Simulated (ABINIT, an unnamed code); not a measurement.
# BAs: heat capacity C_V against temperature, fitted and tested on a withheld row

System: BAs, 1 B and 1 As in the cell, space group F-43m. Cell as run: a = 3.346, b = 3.346, c = 3.346 Å, angles 60.0, 60.0, 60.0°, 2 atoms. From the study “BAs (F-43m): the gap against temperature”.

Method: DFT LDA, scalar-relativistic, plane waves, PseudoDojo norm-conserving pseudopotentials (ABINIT 10.8.3). Settings shared by all rows: cutoff 34 Ha, 8×8×8 k-mesh, nonlocal form spherical harmonics, fixed occupations, 4×4×4 q-mesh, DOS mesh 16×16×16. Electron-phonon coupling alone, on the mass shell and without the expansion of the lattice, changes the 1.12 eV Kohn-Sham gap of BAs (F-43m) by -93 meV at 0 K and by -117 meV at 300 K, in the last sum; the other sums gave -102, -91 and -90 meV at 0 K. The base run prints -18 GPa, mostly the error of a finite basis; the relaxation, with a smoothed and higher cutoff, had brought the cell to rest. An error of this size shows a cutoff that is short for these files. These are harmonic frequencies at zero temperature: anharmonic shifts and linewidths and thermal expansion are left out.

Harmonic thermodynamic functions per atom, summed over the density of states scaled to three modes an atom; melting is ignored.

The table, with one value held back:

| temperature (K) | heat capacity C_V (J/mol-atom/K) |
| --- | --- |
| 0 | 0.00 |
| 50 | 1.70 |
| 100 | 6.37 |
| 200 | 12.59 |
| 300 | 16.95 |
| 400 | 19.64 |
| 500 | 21.25 |
| 600 | ? |
| 700 | 22.90 |
| 800 | 23.35 |
| 900 | 23.67 |
| 1000 | 23.90 |

**Question.** What heat capacity C_V should the row at temperature = 600 K hold? Fit a suitable law to the other rows.

**Law.** At high temperature the harmonic heat capacity approaches 3R as C_V = 3R (1 − Θ²/20T²), a straight line in 1/T², with Θ the second-moment Debye temperature. Only rows above 0.85 × 3R are used. In symbols, C_V = c0 + c1 (10⁴/T²), with heat capacity C_V in J/mol-atom/K.

**Fit.** Least squares on 5 rows: the means are 0.0196758 for 10⁴/T² and 23.014 for the value; the sums about the means are Sxx = 5.7737e-4 and Sxy = -0.0506775. So c1 = Sxy/Sxx = -87.7738 and c0 = 23.014 − c1 × 0.0196758 = 24.741.

| temperature (K) | 10⁴/T² | computed | fit | computed − fit |
| --- | --- | --- | --- | --- |
| 500 | 0.04 | 21.25 | 21.230 | 0.020 |
| 700 | 0.020408 | 22.90 | 22.950 | -0.050 |
| 800 | 0.015625 | 23.35 | 23.370 | -0.020 |
| 900 | 0.012346 | 23.67 | 23.657 | 0.013 |
| 1000 | 0.01 | 23.90 | 23.863 | 0.037 |

The intercept, 24.74, stands against 3R = 24.94 J/(mol K). From the slope, Θ = √(−20 × 10⁴ c1 / c0) = 842 K. The 1/T⁴ term that the line leaves out flattens the slope, so this Θ is somewhat low.

**Prediction.** At temperature = 600 K, 10⁴/T² = 0.027778, so the law predicts 22.303 J/mol-atom/K. The computed value is 22.25 J/mol-atom/K, 0.053 below the prediction (0.2 % of it). The row lies between fitted rows, so this is an interpolation. The miss is 1.7 times the rms residual of the fit, 0.031.

Measured cost of this study's runs, whether or not they are used above (ABINIT, LDA, BAs, 2 atoms, k-mesh 8×8×8, cutoff 34 Ha), on shared hosts:

| run | q-mesh | hardware | wall time |
| --- | --- | --- | --- |
| single point | – | 4 MPI ranks of Intel Xeon Platinum 8559C (Emerald Rapids) | 6.3 s |
| phonons by linear response | 4×4×4 | 4 MPI ranks of Intel Xeon Platinum 8559C (Emerald Rapids) | 24 min |
| phonon density of states | 4×4×4 | 1 thread of Intel Xeon Platinum 8559C (Emerald Rapids) | 2.4 s |

Each time is that of one step. Some steps read the files of earlier runs, which need not all be listed here.

[Hosts, paths, dates, database ids (printed as entryN), source tags and the programs' standing remarks are cut or masked in the printed files.]
